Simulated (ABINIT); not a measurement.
# KI (Pm-3m): G0W0 with ABINIT, start to end, part 2 of 3

How does a plane-wave GW calculation on KI (Pm-3m) run from the first input to the gap?

ABINIT 10.8.3; LDA and many-body steps on it, plane waves. Known limits of the many-body steps: not at the basis limit; no spin-orbit coupling; coarse k mesh.

So far. Step 2 (Ground state): The gap is indirect, with the least direct gap 0.37 eV higher.

**3. Bands along the symmetry lines**

Level of this step: DFT, LDA, plane waves, norm-conserving pseudopotentials (ABINIT).

Levels along a band path, at the cheap level, show where the edges lie and whether the meshes to come will hold them.

File run.abi:

```
acell 3*1.0 Angstrom
rprim 
  4.291196660000 0.000000000000 0.000000000000
  0.000000000000 4.291196660000 0.000000000000
  0.000000000000 0.000000000000 4.291196660000
ntypat 2
znucl 19 53
natom 2
typat 1 2
xred 
  0.000000000000 0.000000000000 0.000000000000
  0.500000000000 0.500000000000 0.500000000000
pp_dirpath "pseudos"
pseudos "K.upf, I.upf"
ecut 32
iscf -2
irdden 1
kptopt 0
nkpt 50
kpt 
  0.00000000 0.00000000 0.00000000
  0.00000000 0.06250000 0.00000000
  0.00000000 0.12500000 0.00000000
  0.00000000 0.18750000 0.00000000
  0.00000000 0.25000000 0.00000000
  0.00000000 0.31250000 0.00000000
  0.00000000 0.37500000 0.00000000
  0.00000000 0.43750000 0.00000000
  0.00000000 0.50000000 0.00000000
  0.06250000 0.50000000 0.00000000
  0.12500000 0.50000000 0.00000000
  0.18750000 0.50000000 0.00000000
  0.25000000 0.50000000 0.00000000
  0.31250000 0.50000000 0.00000000
  0.37500000 0.50000000 0.00000000
  0.43750000 0.50000000 0.00000000
  0.50000000 0.50000000 0.00000000
  0.43750000 0.43750000 0.00000000
  0.37500000 0.37500000 0.00000000
  0.31250000 0.31250000 0.00000000
  0.25000000 0.25000000 0.00000000
  0.18750000 0.18750000 0.00000000
  0.12500000 0.12500000 0.00000000
  0.06250000 0.06250000 0.00000000
  0.00000000 0.00000000 0.00000000
  0.06250000 0.06250000 0.06250000
  0.12500000 0.12500000 0.12500000
  0.18750000 0.18750000 0.18750000
  0.25000000 0.25000000 0.25000000
  0.31250000 0.31250000 0.31250000
  0.37500000 0.37500000 0.37500000
  0.43750000 0.43750000 0.43750000
  0.50000000 0.50000000 0.50000000
  0.43750000 0.50000000 0.43750000
  0.37500000 0.50000000 0.37500000
  0.31250000 0.50000000 0.31250000
  0.25000000 0.50000000 0.25000000
  0.18750000 0.50000000 0.18750000
  0.12500000 0.50000000 0.12500000
  0.06250000 0.50000000 0.06250000
  0.00000000 0.50000000 0.00000000
  0.50000000 0.50000000 0.50000000
  0.50000000 0.50000000 0.43750000
  0.50000000 0.50000000 0.37500000
  0.50000000 0.50000000 0.31250000
  0.50000000 0.50000000 0.25000000
  0.50000000 0.50000000 0.18750000
  0.50000000 0.50000000 0.12500000
  0.50000000 0.50000000 0.06250000
  0.50000000 0.50000000 0.00000000
istwfk *1
nband 15
nbdbuf 2
tolwfr 1e-08
nstep 40
prtwf 0
prtvol 0
indata_prefix "in"
outdata_prefix "out"
tmpdata_prefix "tmp"
```

On the command line:

```bash
$ OMP_NUM_THREADS=1 mpirun -n 4 abinit run.abi > log
```

Numbers of over 12 decimals in the logs are rounded to 6 here.

The log of the run:

```text
.Version 10.8.3 of ABINIT. v10.8.2 released Aug 2026.

 Symmetries : space group Pm -3 m (#221); Bravais cP (primitive cubic)
[... echo of the input left out ...]
== DATASET  1 ==================================================================
-   mpi_nproc: 4, omp_nthreads: 1 (-1 if OMP is not activated)

--- !DatasetInfo
iteration_state: {dtset: 1, }
dimensions: {natom: 2, nkpt: 50, mband: 15, nsppol: 1, nspinor: 1, nspden: 1, mpw: 4656, }
cutoff_energies: {ecut:  32.0, pawecutdg:  -1.0, }
electrons: {nelect:   1.60000000E+01, charge:   0.00000000E+00, occopt:   1.00000000E+00, tsmear:   1.00000000E-02, }

 Real(R)+Recip(G) space primitive vectors, cartesian coordinates (Bohr,Bohr^-1):
 R(1)=  8.1091864  0.0000000  0.0000000  G(1)=  0.1233169  0.0000000  0.0000000
 R(2)=  0.0000000  8.1091864  0.0000000  G(2)=  0.0000000  0.1233169  0.0000000
 R(3)=  0.0000000  0.0000000  8.1091864  G(3)=  0.0000000  0.0000000  0.1233169
 Unit cell volume ucvol=  5.3325122E+02 bohr^3
 Angles (23,13,12)=  9.00000000E+01  9.00000000E+01  9.00000000E+01 degrees

 getcut: wavevector=  0.0000  0.0000  0.0000  ngfft=  45  45  45
         ecut(hartree)=     32.000   => boxcut(ratio)=   2.13076

--- Pseudopotential description ------------------------------------------------
- K Generated using ONCVPSP code by D. R. Hamann
- 19.00000   9.00000  180309                  znucl, zion, pspdat
12 -1012 2 -1 2170                            pspcod,pspxc,lmax,lloc,mmax
     nproj     2     2     2
  pspatm : epsatm=    8.21740868
         --- l  ekb(1:nproj) -->
             0   10.940065    0.829722
             1    4.437415    0.568178
             2   -3.386874   -1.066382
 pspatm: atomic psp has been read  and splines computed

- I Generated using ONCVPSP code by D. R. Hamann
- 53.00000   7.00000  180309                  znucl, zion, pspdat
12 -1012 2 -1 1182                            pspcod,pspxc,lmax,lloc,mmax
     nproj     2     2     2
  pspatm : epsatm=   17.18700033
         --- l  ekb(1:nproj) -->
[...]
pspatm: atomic psp has been read  and splines computed

--------------------------------------------------------------------------------

================================================================================
 prteigrs : about to open file out_EIG
 Non-SCF case, kpt    1 (  0.00000  0.00000  0.00000), residuals and eigenvalues=
  4.37E-09  2.14E-09  7.19E-09  7.44E-09  6.13E-09  1.62E-09  2.78E-09  5.74E-09
  8.05E-09  3.23E-09  9.72E-09  5.32E-09  6.50E-09  3.13E-06  1.84E-06
 -1.0190E+00 -4.1802E-01 -4.1802E-01 -4.1802E-01 -3.6608E-01  3.4709E-02
  3.4709E-02  3.4709E-02  1.5790E-01  2.1593E-01  2.1593E-01  3.5111E-01
[...]
Non-SCF case, kpt    2 (  0.00000  0.06250  0.00000), residuals and eigenvalues=
  7.67E-09  7.31E-09  1.35E-09  5.93E-09  8.60E-09  5.54E-09  2.52E-09  6.59E-09
[...]
5.21E-09  5.08E-09  2.08E-09  4.82E-09  7.72E-09  4.77E-09  2.18E-09  6.49E-09
  2.93E-09  4.45E-09  4.59E-09  5.34E-09  5.20E-09  9.81E-09  2.77E-06
[...]
Non-SCF case, kpt   49 (  0.50000  0.50000  0.06250), residuals and eigenvalues=
[...]
Non-SCF case, kpt   50 (  0.50000  0.50000  0.00000), residuals and eigenvalues=
[...]
-1.0187E+00 -4.2133E-01 -4.2133E-01 -4.1722E-01 -3.5344E-01 -1.5753E-02
 -1.5753E-02  4.8248E-02  1.8285E-01  2.5003E-01  2.9248E-01  2.9248E-01
[...]
--- !ResultsGS
iteration_state: {dtset: 1, }
comment   : Summary of ground state results
lattice_vectors:
- [  8.1091864,   0.0000000,   0.0000000, ]
- [  0.0000000,   8.1091864,   0.0000000, ]
- [  0.0000000,   0.0000000,   8.1091864, ]
lattice_lengths: [   8.10919,    8.10919,    8.10919, ]
lattice_angles: [ 90.000,  90.000,  90.000, ] # degrees, (23, 13, 12)
lattice_volume:   5.3325122E+02
convergence: {deltae:  0.000E+00, res2:  0.000E+00, residm:  9.972E-09, diffor:  0.000E+00, }
etotal    :  -4.30406915E+01
entropy   :   0.00000000E+00
fermie    :   4.82484516E-02
cartesian_stress_tensor: null
pressure_GPa: null
xred      :
- [  0.0000E+00,   0.0000E+00,   0.0000E+00,  K]
- [  5.0000E-01,   5.0000E-01,   5.0000E-01,  I]
cartesian_forces: null
force_length_stats: {min: null, max: null, mean: null, }

 Integrated electronic density in atomic spheres:
 ------------------------------------------------
 Atom  Sphere_radius  Integrated_density
[...]
================================================================================

 ----iterations are completed or convergence reached----

 Mean square residual over all n,k,spin=   64.664E-10; max=  99.720E-10
 reduced coordinates (array xred) for    2 atoms
       0.000000000000      0.000000000000      0.000000000000
       0.500000000000      0.500000000000      0.500000000000

 cartesian coordinates (angstrom) at end:
    1      0.000000     0.000000     0.000000
    2      2.145598     2.145598     2.145598
 length scales=  1.889726125908  1.889726125908  1.889726125908 bohr
              =  1.000000000000  1.000000000000  1.000000000000 angstroms
 prteigrs : about to open file out_EIG
 Eigenvalues (hartree) for nkpt=  50  k points:
 kpt#   1, nband= 15, wtk=  1.00000, kpt=  0.0000  0.0000  0.0000 (reduced coord)
[...]
kpt#   2, nband= 15, wtk=  1.00000, kpt=  0.0000  0.0625  0.0000 (reduced coord)
[...]
kpt#   3, nband= 15, wtk=  1.00000, kpt=  0.0000  0.1250  0.0000 (reduced coord)
[...]
kpt#  49, nband= 15, wtk=  1.00000, kpt=  0.5000  0.5000  0.0625 (reduced coord)
  -1.01867   -0.42130   -0.42130   -0.41735   -0.35321   -0.01568   -0.01568    0.04493
   0.18456    0.25535    0.28992    0.28992    0.37084    0.37084    0.38716
 kpt#  50, nband= 15, wtk=  1.00000, kpt=  0.5000  0.5000  0.0000 (reduced coord)
  -1.01868   -0.42133   -0.42133   -0.41722   -0.35344   -0.01575   -0.01575    0.04825
   0.18285    0.25003    0.29248    0.29248    0.37018    0.37020    0.38664

== END DATASET(S) ==============================================================
================================================================================

 -outvars: echo values of variables after computation  --------
            nband          15
             nkpt          50
          spgroup         221
 [... the other variables as echoed above ...]

 Calculation completed.
```

Wall time 19 s (4 MPI ranks of Arm Neoverse V2, shared host); peak memory 0.31 GiB.

This step gave:

```yaml
gap: 2.984 eV
k_of_the_valence_top: 0.5, 0.5, 0
k_of_the_conduction_bottom: 0, 0, 0
least_direct_gap: 3.352 eV
```

The gap is 2.984 eV, as in the run before at this level.

Electronic bands along the path, in eV, zero at the top of the highest filled band; v1 is the highest filled band, c1 the lowest empty one:

```
    point      v4     v3     v2     v1    c1    c2    c3    c4
        Γ  -11.27  -0.37  -0.37  -0.37  2.98  4.56  4.56  8.24
  halfway  -11.11  -1.55  -0.33  -0.33  4.07  5.01  5.89  8.11
        X  -10.95  -2.36  -0.30  -0.30  5.21  5.95  6.77  6.96
  halfway  -10.94  -2.07  -1.12  -0.16  4.73  5.54  7.04  7.18
        M  -10.93  -1.74  -1.74   0.00  3.66  5.49  6.65  6.65
  halfway  -11.03  -1.50  -1.19  -0.25  4.76  5.28  6.49  7.31
        Γ  -11.27  -0.37  -0.37  -0.37  2.98  4.56  4.56  8.24
  halfway  -10.96  -1.32  -1.14  -1.14  5.50  5.96  5.96  6.78
        R  -10.76  -1.69  -1.69  -1.69  5.42  5.42  5.42  8.64
  halfway  -10.90  -1.90  -1.09  -1.00  4.97  5.54  6.44  7.01
        X  -10.95  -2.36  -0.30  -0.30  5.21  5.95  6.77  6.96
jump to R  -10.76  -1.69  -1.69  -1.69  5.42  5.42  5.42  8.64
  halfway  -10.85  -1.72  -1.72  -0.97  4.36  5.92  5.92  7.21
        M  -10.93  -1.74  -1.74   0.00  3.66  5.49  6.65  6.65
```

The electronic bands as a text plot (rows in eV, shown from -8.0 to 7.4 only):

```
    7.1 |      ++++ ++    ++++            +         ++++++   +
    6.5 |    +++++++ +++++  ++          ++          ++  ++    +++
    5.8 |   + +++++ ++  ++    +       +++++++    +++++++++ +++ ++
    5.2 | ++++ +++++  ++  ++++++     +++  ++++++++++++  ++++
    4.5 |+++ ++     +      ++++ +++++                       ++
    3.9 |  ++        ++++++    +     +                        +++
    3.3 |++                     +++++
    2.6 |
    2.0 |
    1.3 |
    0.7 |
    0.0 |         ************                                  *
   -0.6 |***********          **********             *****    **
   -1.2 |  **       *      ****       *******    ****      ***
   -1.9 |    **    *********                 ***********  *******
   -2.5 |      ****                                     **
   -3.2 |
   -3.8 |
   -4.5 |
   -5.1 |
   -5.7 |
   -6.4 |
   -7.0 |
   -7.7 |
         Γ      X      M          Γ            R        X|R     M
```

**4. Empty states on the mesh, 2×2×2 mesh, 44 bands**

The sums over transitions need many empty states on a uniform mesh; this step solves for them.

File run.abi:

```
acell 3*1.0 Angstrom
rprim 
  4.291196660000 0.000000000000 0.000000000000
  0.000000000000 4.291196660000 0.000000000000
  0.000000000000 0.000000000000 4.291196660000
ntypat 2
znucl 19 53
natom 2
typat 1 2
xred 
  0.000000000000 0.000000000000 0.000000000000
  0.500000000000 0.500000000000 0.500000000000
pp_dirpath "pseudos"
pseudos "K.upf, I.upf"
ecut 32
ngkpt 2 2 2
nshiftk 1
shiftk 0 0 0
kptopt 1
chksymbreak 0
iscf -2
irdden 1
istwfk *1
nband 44
nbdbuf 4
tolwfr 1e-09
nstep 60
prtvol 0
indata_prefix "in"
outdata_prefix "out"
tmpdata_prefix "tmp"
```

The log of the run:

```text
.Version 10.8.3 of ABINIT. v10.8.2 released Aug 2026.

 Symmetries : space group Pm -3 m (#221); Bravais cP (primitive cubic)
[... echo of the input left out ...]
== DATASET  1 ==================================================================
-   mpi_nproc: 4, omp_nthreads: 1 (-1 if OMP is not activated)

--- !DatasetInfo
iteration_state: {dtset: 1, }
dimensions: {natom: 2, nkpt: 4, mband: 44, nsppol: 1, nspinor: 1, nspden: 1, mpw: 4636, }
cutoff_energies: {ecut:  32.0, pawecutdg:  -1.0, }
electrons: {nelect:   1.60000000E+01, charge:   0.00000000E+00, occopt:   1.00000000E+00, tsmear:   1.00000000E-02, }

 Real(R)+Recip(G) space primitive vectors, cartesian coordinates (Bohr,Bohr^-1):
 R(1)=  8.1091864  0.0000000  0.0000000  G(1)=  0.1233169  0.0000000  0.0000000
 R(2)=  0.0000000  8.1091864  0.0000000  G(2)=  0.0000000  0.1233169  0.0000000
 R(3)=  0.0000000  0.0000000  8.1091864  G(3)=  0.0000000  0.0000000  0.1233169
 Unit cell volume ucvol=  5.3325122E+02 bohr^3
 Angles (23,13,12)=  9.00000000E+01  9.00000000E+01  9.00000000E+01 degrees

 getcut: wavevector=  0.0000  0.0000  0.0000  ngfft=  45  45  45
         ecut(hartree)=     32.000   => boxcut(ratio)=   2.13076

--- Pseudopotential description ------------------------------------------------
- K Generated using ONCVPSP code by D. R. Hamann
- 19.00000   9.00000  180309                  znucl, zion, pspdat
12 -1012 2 -1 2170                            pspcod,pspxc,lmax,lloc,mmax
     nproj     2     2     2
  pspatm : epsatm=    8.21740868
         --- l  ekb(1:nproj) -->
             0   10.940065    0.829722
             1    4.437415    0.568178
             2   -3.386874   -1.066382
 pspatm: atomic psp has been read  and splines computed

- I Generated using ONCVPSP code by D. R. Hamann
- 53.00000   7.00000  180309                  znucl, zion, pspdat
12 -1012 2 -1 1182                            pspcod,pspxc,lmax,lloc,mmax
     nproj     2     2     2
  pspatm : epsatm=   17.18700033
         --- l  ekb(1:nproj) -->
[...]
pspatm: atomic psp has been read  and splines computed

--------------------------------------------------------------------------------

================================================================================
 prteigrs : about to open file out_EIG
 Non-SCF case, kpt    1 (  0.00000  0.00000  0.00000), residuals and eigenvalues=
  3.73E-10  2.08E-10  2.89E-10  8.13E-10  9.79E-10  2.98E-10  7.66E-10  8.42E-10
  2.37E-10  7.15E-10  8.59E-10  8.46E-11  2.27E-10  4.75E-10  1.96E-10  9.96E-10
  2.30E-10  4.32E-10  7.84E-10  2.00E-10  4.78E-10  7.91E-10  1.17E-10  2.32E-10
[...]
6.62E-10  8.95E-09  2.14E-07  5.34E-04
 -1.0190E+00 -4.1802E-01 -4.1802E-01 -4.1802E-01 -3.6608E-01  3.4708E-02
  3.4709E-02  3.4709E-02  1.5790E-01  2.1593E-01  2.1593E-01  3.5111E-01
  3.5111E-01  3.5111E-01  4.3026E-01  4.3026E-01  4.9275E-01  4.9275E-01
  4.9275E-01  5.5035E-01  5.5035E-01  5.5035E-01  5.6081E-01  5.6081E-01
  5.6081E-01  6.9060E-01  7.1541E-01  7.1541E-01  7.5086E-01  8.9210E-01
  8.9210E-01  8.9210E-01  9.8097E-01  9.8097E-01  9.8097E-01  1.0284E+00
  1.0284E+00  1.0284E+00  1.0490E+00  1.0490E+00  1.0620E+00  1.2094E+00
  1.2094E+00  1.2107E+00
 prteigrs : prtvol=0 or 1, do not print more k-points.

--- !ResultsGS
iteration_state: {dtset: 1, }
comment   : Summary of ground state results
lattice_vectors:
- [  8.1091864,   0.0000000,   0.0000000, ]
- [  0.0000000,   8.1091864,   0.0000000, ]
- [  0.0000000,   0.0000000,   8.1091864, ]
lattice_lengths: [   8.10919,    8.10919,    8.10919, ]
lattice_angles: [ 90.000,  90.000,  90.000, ] # degrees, (23, 13, 12)
lattice_volume:   5.3325122E+02
convergence: {deltae:  0.000E+00, res2:  0.000E+00, residm:  9.976E-10, diffor:  0.000E+00, }
etotal    :  -4.30406915E+01
entropy   :   0.00000000E+00
fermie    :   4.82484516E-02
cartesian_stress_tensor: null
pressure_GPa: null
xred      :
- [  0.0000E+00,   0.0000E+00,   0.0000E+00,  K]
- [  5.0000E-01,   5.0000E-01,   5.0000E-01,  I]
cartesian_forces: null
force_length_stats: {min: null, max: null, mean: null, }

 Integrated electronic density in atomic spheres:
 ------------------------------------------------
 Atom  Sphere_radius  Integrated_density
[...]
================================================================================

 ----iterations are completed or convergence reached----

 Mean square residual over all n,k,spin=   48.660E-11; max=  99.763E-11
 reduced coordinates (array xred) for    2 atoms
       0.000000000000      0.000000000000      0.000000000000
       0.500000000000      0.500000000000      0.500000000000

 cartesian coordinates (angstrom) at end:
    1      0.000000     0.000000     0.000000
    2      2.145598     2.145598     2.145598
 length scales=  1.889726125908  1.889726125908  1.889726125908 bohr
              =  1.000000000000  1.000000000000  1.000000000000 angstroms
 prteigrs : about to open file out_EIG
 Eigenvalues (hartree) for nkpt=   4  k points:
 kpt#   1, nband= 44, wtk=  0.12500, kpt=  0.0000  0.0000  0.0000 (reduced coord)
[...]
0.56081    0.69060    0.71541    0.71541    0.75086    0.89210    0.89210    0.89210
   0.98097    0.98097    0.98097    1.02836    1.02836    1.02836    1.04899    1.04899
   1.06195    1.20944    1.20944    1.21073
 prteigrs : prtvol=0 or 1, do not print more k-points.

== END DATASET(S) ==============================================================
================================================================================

 -outvars: echo values of variables after computation  --------
            nband          44
             nkpt           4
          spgroup         221
 [... the other variables as echoed above ...]

 Calculation completed.
```

Run time: 6.1 s. Hardware: 4 MPI ranks; peak memory 0.27 GiB.

Numbers from this step:

* gap: 2.984 eV
* k of the valence top: 0.5, 0.5, 0
* k of the conduction bottom: 0, 0, 0
* least direct gap: 3.352 eV
* k points computed: 4
* lowest point of the top converged band, above the valence top: 27.23 eV

On this mesh the gap is 2.984 eV.

**5. Screening, 2×2×2 mesh, 40 bands, screening to 87.1 eV**

The RPA dielectric matrix is built and inverted for each q.

This step: RPA screening on LDA, plane waves, norm-conserving pseudopotentials.

Edit run.abi of step 4 so:

```diff
@@ -20,10 +20,11 @@
 chksymbreak 0
-iscf -2
-irdden 1
 istwfk *1
-nband 44
-nbdbuf 4
-tolwfr 1e-09
-nstep 60
-prtvol 0
+occopt 1
+irdwfk 1
+optdriver 3
+nband 40
+ecuteps 3.2
+inclvkb 2
+awtr 1
+symchi 1
 indata_prefix "in"
```

The log of the run:

```text
.Version 10.8.3 of ABINIT. v10.8.2 released Aug 2026.

 Symmetries : space group Pm -3 m (#221); Bravais cP (primitive cubic)
[... echo of the input left out ...]
== DATASET  1 ==================================================================
-   mpi_nproc: 4, omp_nthreads: 1 (-1 if OMP is not activated)

--- !DatasetInfo
iteration_state: {dtset: 1, }
dimensions: {natom: 2, nkpt: 4, mband: 40, nsppol: 1, nspinor: 1, nspden: 1, mpw: 4636, }
cutoff_energies: {ecut:  32.0, pawecutdg:  -1.0, }
electrons: {nelect:   1.60000000E+01, charge:   0.00000000E+00, occopt:   1.00000000E+00, tsmear:   1.00000000E-02, }

 SCREENING: Calculation of the susceptibility and dielectric matrices

 Based on a program developped by R.W. Godby, V. Olevano, G. Onida, and L. Reining.
 Incorporated in ABINIT by V. Olevano, G.-M. Rignanese, and M. Torrent.
.Using double precision arithmetic ; gwpc =  8

[... cell and pseudopotentials left out ...]
--------------------------------------------------------------------------------

 ==== K-mesh for the wavefunctions ====
 Number of points in the irreducible wedge :     4
[... list of points left out ...]
 Together with 48 symmetry operations and time-reversal symmetry
 yields     8 points in the full Brillouin Zone.

 ==== Q-mesh for the screening function ====
 Number of points in the irreducible wedge :     4
[... list of points left out ...]
 Together with 48 symmetry operations and time-reversal symmetry
 yields     8 points in the full Brillouin Zone.

 setmesh: FFT mesh size selected  =    27x   27x   27
          total number of points  =        19683

 vcoul_init : cutoff-mode = AUXILIARY_FUNCTION
 q-points for optical limit:   1
     1)      0.000010    0.000020    0.000030

- screening: taking advantage of time-reversal symmetry
- Maximum band index for partially occupied states nbvw = 8
- Remaining bands to be divided among processors   nbcw = 32
- Number of bands treated by each node ~8

 Number of electrons calculated from density =   16.0000; Expected =   16.0000
 average of density, n =  0.030005
 r_s =    1.9964
 omega_plasma =   16.7090 [eV]

 calculating chi0 at frequencies [eV] :
  1    0.000000E+00    0.000000E+00
  2    0.000000E+00    1.670897E+01

--------------------------------------------------------------------------------
  q-point number  1        q = ( 0.000000, 0.000000, 0.000000) [r.l.u.]
--------------------------------------------------------------------------------
[... chi0 elements left out ...]
 For q-point:  0.000010 0.000020 0.000030
  dielectric constant =   4.7943
  dielectric constant without local fields =   5.7419

  Average fulfillment of the sum rule on Im[epsilon] for q-point    1 :     56.13  [%]
[... wings left out ...]
  q-point number  2        q = ( 0.500000, 0.000000, 0.000000) [r.l.u.]
--------------------------------------------------------------------------------
[... chi0 elements left out ...]
  Average fulfillment of the sum rule on Im[epsilon] for q-point    2 :     69.69  [%]

 [... 2 further q-points ...]
```

Wall time 2.6 s (4 MPI ranks); peak memory 0.12 GiB; 10 s of CPU time.

This step gave:

| Property | Result |
| --- | --- |
| ε∞ with local fields, on this mesh, along the program's q direction | 4.794 |
| the same without local fields | 5.742 |
| plasma frequency | 16.71 eV |
| plane waves in the screening matrix | 147 |

Local fields lower ε∞ by 17 %. On a Γ-centred mesh this coarse the value itself is usually too large, while a short band sum pulls it down.

(Continued in part 3 of 3.)

[Paths, hosts, dates, memory and timing lines, banners, echoed tables and standing remarks are left out of the program output.]

[Logs are printed without paths, hosts, clocks, repeated set-up lines and the standing remarks that a program may print on its own settings, such as how far it seeks lower states.]

[Runs of the session that timed out or met a known fault of the program may be left out.]

[Hosts, paths, dates, database ids (printed as entryN), source tags and the programs' standing remarks are cut or masked in the printed files.]

[G0W0 gaps are taken among the corrected bands and points alone; a level outside them can change the order at an edge.]

[Where the unnamed code stands beside ABINIT at settings called matched, ABINIT's density can come from a denser mesh and the files from another edition; pairs whose starting gaps differed by over 0.03 eV were left out, so agreement reads better than it is.]
